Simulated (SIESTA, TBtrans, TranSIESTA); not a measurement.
# Transport through 1,6-hexanedithiolate between adatoms on two Au(111) faces, 3 x 3 cell (relaxed at zero bias, lead layers held)

The experiment to be met: conductance 2.6e-4 G₀ ± 2.6e-5 at 300 K (scanning-tunnelling-microscope break junction, peak of the conductance histogram; Charge Transport in Single Au|Alkanedithiol|Au Junctions: Coordination Geometries and Conformational Degrees of Freedom (2008), arxiv:0802.2407). Which level of theory is enough for the transmission of 1,6-hexanedithiolate between adatoms on two Au(111) faces, 3 x 3 cell (relaxed at zero bias, lead layers held)? The current runs along the third cell vector; the first and last atoms are layers of the leads.

Main program and level: SIESTA 5.4.2, TBtrans 5.4.2 and TranSIESTA 5.4.2; PBE, numerical atomic orbitals (DZP, SZP on the leads), PseudoDojo norm-conserving files converted to PSML; other levels are named step by step, in the first sound run; inputs show where later runs differ.

**1. The structure**

The cell holds 94 atoms: 74 Au, 2 S, 12 H and 6 C. Cell: a = 8.846 Å, b = 8.846 Å, c = 32.991 Å, α = 90.0°, β = 90.0°, γ = 60.0°. Regions: left electrode layer, 27 atoms (27 Au); scattering region, 40 atoms (20 Au, 2 S, 12 H and 6 C); right electrode layer, 27 atoms (27 Au). The structure's axis is c.

**2. Relaxing the channel**

Contact distances set the coupling to the leads, so they are relaxed before any transport step; the lead layers are held so that they stay copies of the electrode cell.

RELAX.fdf reads:

```
SystemLabel RELAX
NumberOfAtoms 94
NumberOfSpecies 4
%block ChemicalSpeciesLabel
  1 79 Au
  2 16 S
  3 1 H
  4 6 C
%endblock ChemicalSpeciesLabel
LatticeConstant 1.0 Ang
%block LatticeVectors
  8.845906 0.000000 0.000000
  4.422953 7.660779 0.000000
  0.000000 0.000000 32.991097
%endblock LatticeVectors
AtomicCoordinatesFormat Ang
%block AtomicCoordinatesAndAtomicSpecies
  0.000000 0.000000 1.203775 1
  1.474318 2.553593 1.203775 1
  2.948635 5.107186 1.203775 1
  2.948635 0.000000 1.203775 1
  4.422953 2.553593 1.203775 1
  5.897271 5.107186 1.203775 1
  5.897271 0.000000 1.203775 1
  7.371588 2.553593 1.203775 1
  8.845906 5.107186 1.203775 1
  1.474318 0.851198 3.611326 1
  2.948635 3.404791 3.611326 1
  4.422953 5.958384 3.611326 1
  4.422953 0.851198 3.611326 1
  5.897271 3.404791 3.611326 1
  7.371588 5.958384 3.611326 1
  7.371588 0.851198 3.611326 1
  8.845906 3.404791 3.611326 1
  10.320223 5.958384 3.611326 1
  2.948635 1.702395 6.018877 1
  4.422953 4.255988 6.018877 1
  5.897271 6.809581 6.018877 1
  5.897271 1.702395 6.018877 1
  7.371588 4.255988 6.018877 1
  8.845906 6.809581 6.018877 1
  8.845906 1.702395 6.018877 1
  10.320223 4.255988 6.018877 1
  11.794541 6.809581 6.018877 1
  4.422953 2.553593 8.185672 1
  3.594320 0.515036 9.010256 2
  1.911514 1.464941 10.431546 3
[... 58 atom lines left out ...]
  5.897271 1.702395 31.787322 1
  7.371588 4.255988 31.787322 1
  8.845906 6.809581 31.787322 1
  8.845906 1.702395 31.787322 1
  10.320223 4.255988 31.787322 1
  11.794541 6.809581 31.787322 1
%endblock AtomicCoordinatesAndAtomicSpecies
XC.Functional GGA
XC.Authors PBE
PAO.BasisSize DZP
PAO.EnergyShift 0.01 Ry
PAO.SplitNorm 0.15
Mesh.Cutoff 300 Ry
ElectronicTemperature 800 K
Spin non-polarized
MaxSCFIterations 100
SCF.MustConverge false
SCF.DM.Tolerance 0.0002
SCF.H.Tolerance 0.002 eV
SCF.Mixer.Method Pulay
SCF.Mixer.Weight 0.05
SCF.Mixer.History 10
WriteMullikenPop 1
%block PAO.BasisSizes
  Au SZP
%endblock PAO.BasisSizes
%block kgrid.MonkhorstPack
  4 0 0 0.0
  0 4 0 0.0
  0 0 2 0.0
%endblock kgrid.MonkhorstPack
MD.TypeOfRun Broyden
MD.Steps 40
MD.MaxForceTol 0.05 eV/Ang
MD.MaxDispl 0.15 Ang
Geometry.Must.Converge false
WriteForces true
WriteMDXmol true
%block Geometry.Constraints
  atom [1 -- 27]
  atom [50 -- 94]
%endblock Geometry.Constraints
```

Started as:

```console
$ OMP_NUM_THREADS=1 mpirun -n 8 siesta RELAX.fdf > relax.out
```

Log:

```text
[set-up: chosen lines alone; mixer, timer, moment and ruler lines and repeats of a warning are left out throughout]
                           *  WELCOME TO SIESTA  *
reinit: Reading from file RELAX.fdf
reinit: System Label: RELAX
Semicore shell(s) with  8 electrons included in the valence for Au
%block PAO.Basis                 # Define Basis set
# WARNING: This information might be incomplete!
Au                    5                    # Species label, number of l-shells
 n=5   0   1                         # n, l, Nzeta
   2.437
   1.000
 n=6   0   1                         # n, l, Nzeta
   6.130
   1.000
 n=5   1   1                         # n, l, Nzeta
   2.867
   1.000
 n=6   1   1                         # n, l, Nzeta
   6.130
   1.000
 n=5   2   1                         # n, l, Nzeta
   4.668
   1.000
S                     2                    # Species label, number of l-shells
 n=3   0   2                         # n, l, Nzeta
   4.449      3.085
   1.000      1.000
 n=3   1   2 P   1                   # n, l, Nzeta, Polarization, NzetaPol
   5.501      3.851
   1.000      1.000
H                     1                    # Species label, number of l-shells
 n=1   0   2 P   1                   # n, l, Nzeta, Polarization, NzetaPol
   5.233      3.529
   1.000      1.000
C                     2                    # Species label, number of l-shells
 n=2   0   2                         # n, l, Nzeta
   4.484      3.048
   1.000      1.000
 n=2   1   2 P   1                   # n, l, Nzeta, Polarization, NzetaPol
   5.436      3.692
   1.000      1.000
%endblock PAO.Basis
siesta: System type = bulk
initatomlists: Number of atoms, orbitals, and projectors:     94  1126  1994
redata: Spin configuration                          = none
redata: Mesh Cutoff                                 =   300.0000 Ry
redata: Max. number of SCF Iter                     =      100
Total number of electrons:  1454.000000
siesta: k-grid: Number of k-points = 23
  [ 1 -- 27 ]
  [ 50 -- 94 ]
                        Begin Broyden opt. move =      0
Attempting to read DM from file... Failed...
InitMesh: MESH = 80 x 80 x 360 = 2304000
InitMesh: Mesh cutoff (required, used) =   300.000   301.395 Ry
[...]
iscf     Eharris(eV)        E_KS(eV)     FreeEng(eV)     dDmax    Ef(eV) dHmax(eV)
   scf:    1  -298632.903204  -299534.901812  -299535.308215  1.688449  0.294924 64.482076
   scf:    2  -296745.005230  -299123.768379  -299124.487591  0.625512 -0.750788 89.446155
   scf:    3  -299370.405877  -299889.656927  -299890.127477  0.627939 -0.564620 36.290508
   scf:    4  -299816.476796  -299910.020524  -299910.485538  0.047546 -0.905152 34.505033
   scf:    5  -300010.278302  -299987.772759  -299988.306908  0.035083 -1.200758 14.270467
   scf:    6  -299933.870301  -300000.623142  -300001.132266  1.400201 -2.237012 26.853560
   scf:    7  -300029.592490  -300016.048122  -300016.584135  0.273485 -2.297450 20.172249
   scf:    8  -300056.779743  -300041.164613  -300041.714111  0.686852 -2.381936  7.976133
   scf:    9  -300050.024274  -300047.878032  -300048.393102  0.398426 -2.790287 10.987094
   scf:   10  -300045.835752  -300053.032176  -300053.500795  0.707304 -2.682376  4.741375
   scf:   11  -300053.653789  -300053.491473  -300053.954011  0.012020 -2.652357  5.294817
   scf:   12  -300054.189312  -300053.869963  -300054.328976  0.007453 -2.626928  4.892594
[... 62 or more further cycles, with the geometry moves between them ...]
   scf:    6  -300055.342765  -300055.342764  -300055.796793  0.000127 -2.641002  0.005579
   scf:    7  -300055.342756  -300055.342761  -300055.796795  0.000036 -2.641028  0.002403
   scf:    8  -300055.342765  -300055.342763  -300055.796796  0.000042 -2.641071  0.002242
   scf:    9  -300055.342770  -300055.342767  -300055.796796  0.000028 -2.641098  0.000746
SCF Convergence by DM+H criterion
max |DM_out - DM_in|         :     0.0000284637
max |H_out - H_in|      (eV) :     0.0007461451
SCF cycle converged after 9 iterations
[...]
siesta: E_KS(eV) =          -300055.3428
[...]
Max    0.050182    constrained
[...]
[... cut ...]
[...]
outcoor: Relaxed atomic coordinates (Ang):
[...]
siesta: Final energy (eV):
siesta:  Band Struct. =  -48449.691042
siesta:       Kinetic =   86296.494010
siesta:       Hartree = 1085198.369798
siesta:         Edftu =       0.000000
siesta:       Eso     =       0.000000
siesta:    Ext. field =       0.000000
siesta:         Exch. =  -49900.300332
siesta:         Corr. =   -3097.224039
siesta:     Bulk bias =       0.000000
siesta:   Exch.-corr. =  -52997.524371
siesta:  Ion-electron =-2266903.055802
siesta:       Ion-ion =  848350.372559
siesta:       Ekinion =       0.000000
siesta: D3 dispersion =       0.000000
siesta:         Total = -300055.343807
siesta:         Fermi =      -2.641346
[...]
WARNING: BASIS_ENTHALPY and BASIS_HARRIS_ENTHALPY files are deprecated. They will be removed in future releases.
[...]
Job completed
Job completed
```

It took 2.2 h on 8 MPI ranks of Arm Neoverse V2, shared host; peak memory 2.2 GiB.

Step by step:

```tsv
step	energy less that of the first step (eV)
1	0.0000
3	-0.1738
5	-0.2534
8	-0.2882
10	-0.3051
12	-0.3154
14	-0.3225
17	-0.3280
19	-0.3298
21	-0.3321
```

The atoms that moved most (Å):

```tsv
atom	dx	dy	dz	length
H30	0.017	0.034	-0.146	0.151
S29	0.105	-0.049	-0.084	0.143
H32	0.015	0.008	-0.136	0.137
C31	0.038	0.031	-0.098	0.109
S48	0.014	0.066	0.085	0.108
H44	0.009	0.008	0.105	0.106
H42	0.006	0.026	0.102	0.106
H47	0.053	-0.003	0.090	0.104
```

This step gave:

* free energy: -300055.7978 eV
* Fermi energy: -2.641 eV
* orbitals: 1126
* largest force component on a free atom: 0.04533 eV/Å
* geometry steps: 22

The path lists 10 of the run's 22 geometries, picked evenly, with step numbers rebuilt afterwards that can be off by one. From the first geometry to the last the energy changes by -0.333 eV.

**3. One principal layer of the lead**

This step: PBE, numerical atomic orbitals (DZP, SZP on the leads), PseudoDojo norm-conserving files converted to PSML; periodic bulk run (SIESTA 5.4.2).

System of this step: principal layer of the lead. The cell holds 27 atoms: 27 Au. Its edges and angles: a = 8.846 Å, b = 8.846 Å, c = 7.223 Å, α = 90.0°, β = 90.0°, γ = 60.0°. The structure's axis is c.

The half-infinite leads enter through self-energies, which come from the Hamiltonian of one bulk principal layer. This run also gives the lead's Fermi level, to which the junction is matched.

ELEC.fdf reads:

```
SystemLabel ELEC
NumberOfAtoms 27
NumberOfSpecies 4
%block ChemicalSpeciesLabel
  1 79 Au
  2 16 S
  3 1 H
  4 6 C
%endblock ChemicalSpeciesLabel
LatticeConstant 1.0 Ang
%block LatticeVectors
  8.845906 0.000000 0.000000
  4.422953 7.660779 0.000000
  0.000000 0.000000 7.222652
%endblock LatticeVectors
AtomicCoordinatesFormat Ang
%block AtomicCoordinatesAndAtomicSpecies
  0.000000 0.000000 1.203775 1
  1.474318 2.553593 1.203775 1
  2.948635 5.107186 1.203775 1
  2.948635 0.000000 1.203775 1
  4.422953 2.553593 1.203775 1
  5.897271 5.107186 1.203775 1
  5.897271 0.000000 1.203775 1
  7.371588 2.553593 1.203775 1
  8.845906 5.107186 1.203775 1
  1.474318 0.851198 3.611326 1
  2.948635 3.404791 3.611326 1
  4.422953 5.958384 3.611326 1
  4.422953 0.851198 3.611326 1
  5.897271 3.404791 3.611326 1
  7.371588 5.958384 3.611326 1
  7.371588 0.851198 3.611326 1
  8.845906 3.404791 3.611326 1
  10.320223 5.958384 3.611326 1
  2.948635 1.702395 6.018877 1
  4.422953 4.255988 6.018877 1
  5.897271 6.809581 6.018877 1
  5.897271 1.702395 6.018877 1
  7.371588 4.255988 6.018877 1
  8.845906 6.809581 6.018877 1
  8.845906 1.702395 6.018877 1
  10.320223 4.255988 6.018877 1
  11.794541 6.809581 6.018877 1
%endblock AtomicCoordinatesAndAtomicSpecies
XC.Functional GGA
XC.Authors PBE
PAO.BasisSize DZP
PAO.EnergyShift 0.01 Ry
PAO.SplitNorm 0.15
Mesh.Cutoff 300 Ry
ElectronicTemperature 300 K
Spin non-polarized
MaxSCFIterations 200
SCF.MustConverge true
SCF.DM.Tolerance 0.0001
SCF.H.Tolerance 0.001 eV
SCF.Mixer.Method Pulay
SCF.Mixer.Weight 0.05
SCF.Mixer.History 10
WriteMullikenPop 1
%block PAO.BasisSizes
  Au SZP
%endblock PAO.BasisSizes
%block kgrid.MonkhorstPack
  4 0 0 0.0
  0 4 0 0.0
  0 0 14 0.0
%endblock kgrid.MonkhorstPack
Diag.ParallelOverK true
TS.HS.Save true
TS.DE.Save true
```

Started as:

```console
$ OMP_NUM_THREADS=1 mpirun -n 8 siesta ELEC.fdf > periodic.lead.out
```

Log:

```text
[set-up: chosen lines alone; mixer, timer, moment and ruler lines and repeats of a warning are left out throughout]
                           *  WELCOME TO SIESTA  *
reinit: Reading from file ELEC.fdf
reinit: System Label: ELEC
Semicore shell(s) with  8 electrons included in the valence for Au
%block PAO.Basis                 # Define Basis set
# WARNING: This information might be incomplete!
Au                    5                    # Species label, number of l-shells
 n=5   0   1                         # n, l, Nzeta
   2.437
   1.000
 n=6   0   1                         # n, l, Nzeta
   6.130
   1.000
 n=5   1   1                         # n, l, Nzeta
   2.867
   1.000
 n=6   1   1                         # n, l, Nzeta
   6.130
   1.000
 n=5   2   1                         # n, l, Nzeta
   4.668
   1.000
S                     2                    # Species label, number of l-shells
 n=3   0   2                         # n, l, Nzeta
   4.449      3.085
   1.000      1.000
 n=3   1   2 P   1                   # n, l, Nzeta, Polarization, NzetaPol
   5.501      3.851
   1.000      1.000
H                     1                    # Species label, number of l-shells
 n=1   0   2 P   1                   # n, l, Nzeta, Polarization, NzetaPol
   5.233      3.529
   1.000      1.000
C                     2                    # Species label, number of l-shells
 n=2   0   2                         # n, l, Nzeta
   4.484      3.048
   1.000      1.000
 n=2   1   2 P   1                   # n, l, Nzeta, Polarization, NzetaPol
   5.436      3.692
   1.000      1.000
%endblock PAO.Basis
siesta: System type = bulk
initatomlists: Number of atoms, orbitals, and projectors:     27   351   675
redata: Spin configuration                          = none
redata: Mesh Cutoff                                 =   300.0000 Ry
redata: Max. number of SCF Iter                     =      200
Total number of electrons:   513.000000
siesta: k-grid: Number of k-points = 124
Attempting to read DM from file... Failed...
InitMesh: MESH = 80 x 80 x 80 = 512000
InitMesh: Mesh cutoff (required, used) =   300.000   301.395 Ry
[...]
iscf     Eharris(eV)        E_KS(eV)     FreeEng(eV)     dDmax    Ef(eV) dHmax(eV)
   scf:    1  -108772.915080  -108799.090424  -108799.135051  0.650392  0.747844  9.307955
   scf:    2  -108811.321723  -108805.261930  -108805.305933  0.013012  0.534540  8.534990
   scf:    3  -108856.224776  -108837.145332  -108837.162608  0.133346 -1.462137  0.081514
   scf:    4  -108837.079736  -108837.116611  -108837.133730  0.003379 -1.516342  0.166145
   scf:    5  -108837.171410  -108837.149587  -108837.167488  0.004017 -1.531061  0.020021
   scf:    6  -108837.139323  -108837.145418  -108837.163491  0.001643 -1.520263  0.072631
   scf:    7  -108837.152718  -108837.149563  -108837.167436  0.001183 -1.525768  0.013930
   scf:    8  -108837.149671  -108837.149618  -108837.167474  0.000076 -1.523349  0.016463
   scf:    9  -108837.149823  -108837.149726  -108837.167563  0.000122 -1.525041  0.008259
   scf:   10  -108837.149803  -108837.149768  -108837.167591  0.000100 -1.526235  0.001809
mix: Pulay -- inversion failed, > SVD [rank/size] 3 / 9
   scf:   11  -108837.149772  -108837.149770  -108837.167593  0.000029 -1.526548  0.000104
SCF Convergence by DM+H criterion
max |DM_out - DM_in|         :     0.0000289728
max |H_out - H_in|      (eV) :     0.0001043291
SCF cycle converged after 11 iterations
[...]
siesta: E_KS(eV) =          -108837.1498
[...]
Max    0.006503    constrained
[...]
siesta: Final energy (eV):
siesta:  Band Struct. =  -16987.882760
siesta:       Kinetic =   31080.324131
siesta:       Hartree =   19875.090838
siesta:         Edftu =       0.000000
siesta:       Eso     =       0.000000
siesta:    Ext. field =       0.000000
siesta:         Exch. =  -17991.183985
siesta:         Corr. =   -1112.932795
siesta:     Bulk bias =       0.000000
siesta:   Exch.-corr. =  -19104.116780
siesta:  Ion-electron =  -74118.890488
siesta:       Ion-ion =  -66569.557471
siesta:       Ekinion =       0.000000
siesta: D3 dispersion =       0.000000
siesta:         Total = -108837.149770
siesta:         Fermi =      -1.526548
[...]
WARNING: BASIS_ENTHALPY and BASIS_HARRIS_ENTHALPY files are deprecated. They will be removed in future releases.
[...]
Mulliken Atomic Populations:
Atom #   charge [q] valence [e]  Species
     1    -0.000031   19.000031  Au
     2     0.000016   18.999984  Au
     3     0.000016   18.999984  Au
     4     0.000016   18.999984  Au
     5    -0.000019   19.000019  Au
     6     0.000016   18.999984  Au
     7     0.000016   18.999984  Au
     8     0.000016   18.999984  Au
     9    -0.000039   19.000039  Au
    10    -0.000008   19.000008  Au
    11     0.000003   18.999997  Au
    12    -0.000008   19.000008  Au
    13     0.000004   18.999996  Au
    14     0.000003   18.999997  Au
    15     0.000002   18.999998  Au
    16    -0.000008   19.000008  Au
    17     0.000002   18.999998  Au
    18     0.000002   18.999998  Au
    19    -0.000005   19.000005  Au
    20    -0.000005   19.000005  Au
    21     0.000001   18.999999  Au
    22    -0.000005   19.000005  Au
    23     0.000005   18.999995  Au
    24     0.000005   18.999995  Au
    25     0.000001   18.999999  Au
    26     0.000005   18.999995  Au
    27     0.000001   18.999999  Au
--------------------
 Total    -0.000000
[...]
Job completed
Job completed
```

It took 47 s on 8 MPI ranks; peak memory 1.7 GiB.

Numbers from this step:

| Quantity | Value |
| --- | --- |
| free energy | -108837.1676 eV |
| Fermi energy | -1.527 eV |
| orbitals | 351 |
| largest coupling past the next principal layer | 0 eV |

SIESTA lists orbital radii in bohr. The longest on the lead's atoms, 6.13 bohr, is 3.24 Å, so two such orbitals overlap up to 6.49 Å; the nearest atoms of layers two apart are 9.78 Å apart. The projectors of the pseudopotentials let the Hamiltonian reach a little farther than the overlap.

The open system couples each principal layer to its neighbours alone. The stored Hamiltonian has no element past the next layer.

[end of part 1 of 4]

[Logs are printed without paths, hosts, clocks, repeated set-up lines and the standing remarks that a program may print on its own settings, such as how far it seeks lower states.]

[Hosts, paths, dates, database ids (printed as entryN), source tags and the programs' standing remarks are cut or masked in the printed files.]

[The hand estimate by Mott's formula is printed only where it lies within 25 % of the full integral.]
